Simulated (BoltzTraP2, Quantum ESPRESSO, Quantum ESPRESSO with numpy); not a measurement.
## TlCl: |S| of electrons against n = N_ionised, fitted and tested on a withheld row

The database entry behind the starting cell differs from later determinations by our own check (0.1 to 0.3 % short, probably kX units), so it need not match the best structure at ambient conditions.

System: TlCl, 1 Tl and 1 Cl in the cell, space group Pm-3m. Cell as run: a = 3.682, b = 3.682, c = 3.682 Å, angles 90.0, 90.0, 90.0°, 2 atoms. From the study “What limits the mobility in TlCl”.

Method: DFT LDA, scalar-relativistic, plane waves, GBRV ultrasoft pseudopotentials (Quantum ESPRESSO 7.5). Settings shared by all rows: cutoff 40 Ry, fixed occupations. The relaxation-time mobilities include in-scattering, computed again from the inputs after a first pass without it. The continuum model cannot tell whether a carrier traps itself on a few atoms, as holes do in many halides and oxides. Two models stand side by side: the polaron model dresses the carrier and counts polar modes alone, while the relaxation-time model keeps the bare mass and adds acoustic and impurity scattering, so their mobilities need not agree. Hellwarth's formula also reads low where kT is well under the phonon energy, by about 3kT/2ħω. These are closed-form models on parabolic, isotropic bands, good for trends.

Parabolic valleys; elastic rates added, polar scattering with in-scattering (Rode's ladder).

Results; the value marked ? is withheld:

| n = N_ionised (cm⁻³) | \|S\| of electrons (μV/K) |
| --- | --- |
| 1.000e15 | 978 |
| 1.000e16 | 780 |
| 1.000e17 | 582 |
| 1.000e18 | ? |
| 1.000e19 | 205 |
| 1.000e20 | 65 |

Fit the rows given and predict the |S| of electrons at n = N_ionised = 1.000e18 cm⁻³.

**Law.** For a non-degenerate semiconductor the Seebeck coefficient moves by (k/e) ln 10 = 198 μV/K for each decade of carriers, a straight line in log10 n. Only rows with |S| over 200 μV/K (a picked bound, near the onset of degeneracy) and past any maximum of |S| are used. In symbols, S = c0 + c1 log10 n, with |S| of electrons in μV/K.

**Fit.** Least squares on 4 rows: the means are 16.75 for log10 n and 636.25 for the value; the sums about the means are Sxx = 8.75 and Sxy = -1689.75. So c1 = Sxy/Sxx = -193.11 and c0 = 636.25 − c1 × 16.75 = 3870.91.

| n = N_ionised (cm⁻³) | log10 n | computed | fit | computed − fit |
| --- | --- | --- | --- | --- |
| 1.000e15 | 15 | 978 | 974.3 | 3.7 |
| 1.000e16 | 16 | 780 | 781.1 | -1.1 |
| 1.000e17 | 17 | 582 | 588.0 | -6.0 |
| 1.000e19 | 19 | 205 | 201.8 | 3.2 |

The slope is -193 μV/K a decade, 97 % of the non-degenerate 198.

**Prediction.** At n = N_ionised = 1.000e18 cm⁻³, log10 n = 18, so the law predicts 394.9 μV/K. The computed value is 388 μV/K, 6.9 below the prediction (1.8 % of it). The row lies between fitted rows, so this is an interpolation. The miss is 1.8 times the rms residual of the fit, 3.9.

Measured cost of this study's runs, whether or not they are used above (LDA, TlCl, 2 atoms), on shared hosts:

| program | run | k-mesh | cutoff | dense mesh | hardware | runs | wall time |
| --- | --- | --- | --- | --- | --- | --- | --- |
| Quantum ESPRESSO's pw.x | SCF | 6×6×6 | 40 Ry | – | 4 MPI ranks of Arm Neoverse V2 | 8 | 2.7 to 5 s each |
| Quantum ESPRESSO's pw.x | cell relaxation | 6×6×6 | 40 Ry | – | 4 MPI ranks of Arm Neoverse V2 | 1 | 19 s |
| Quantum ESPRESSO's pw.x | states at fixed density | 18×18×18 | 40 Ry | 18×18×18 | 4 MPI ranks of Arm Neoverse V2 | 1 | 19 s |
| Quantum ESPRESSO's pw.x | bands at fixed density | – | 40 Ry | – | 4 MPI ranks of Arm Neoverse V2 | 8 | 1.5 to 13 s each |
| BoltzTraP2 | BoltzTraP2 interpolation and integration | – | – | 18×18×18 | 4 threads of Arm Neoverse V2 | 1 | 7.1 s |
| Quantum ESPRESSO's ph.x | phonons by linear response | 6×6×6 | 40 Ry | – | 4 MPI ranks of Arm Neoverse V2 | 1 | 37 s |
| Quantum ESPRESSO's dynmat.x | zone-centre modes, IR and Raman | 6×6×6 | 40 Ry | – | 1 thread of Arm Neoverse V2 | 2 | 0.47 s each |

Each time is that of one step. Some steps read the files of earlier runs, which need not all be listed here.

[Hosts, paths, dates, database ids (printed as entryN), source tags and the programs' standing remarks are cut or masked in the printed files.]
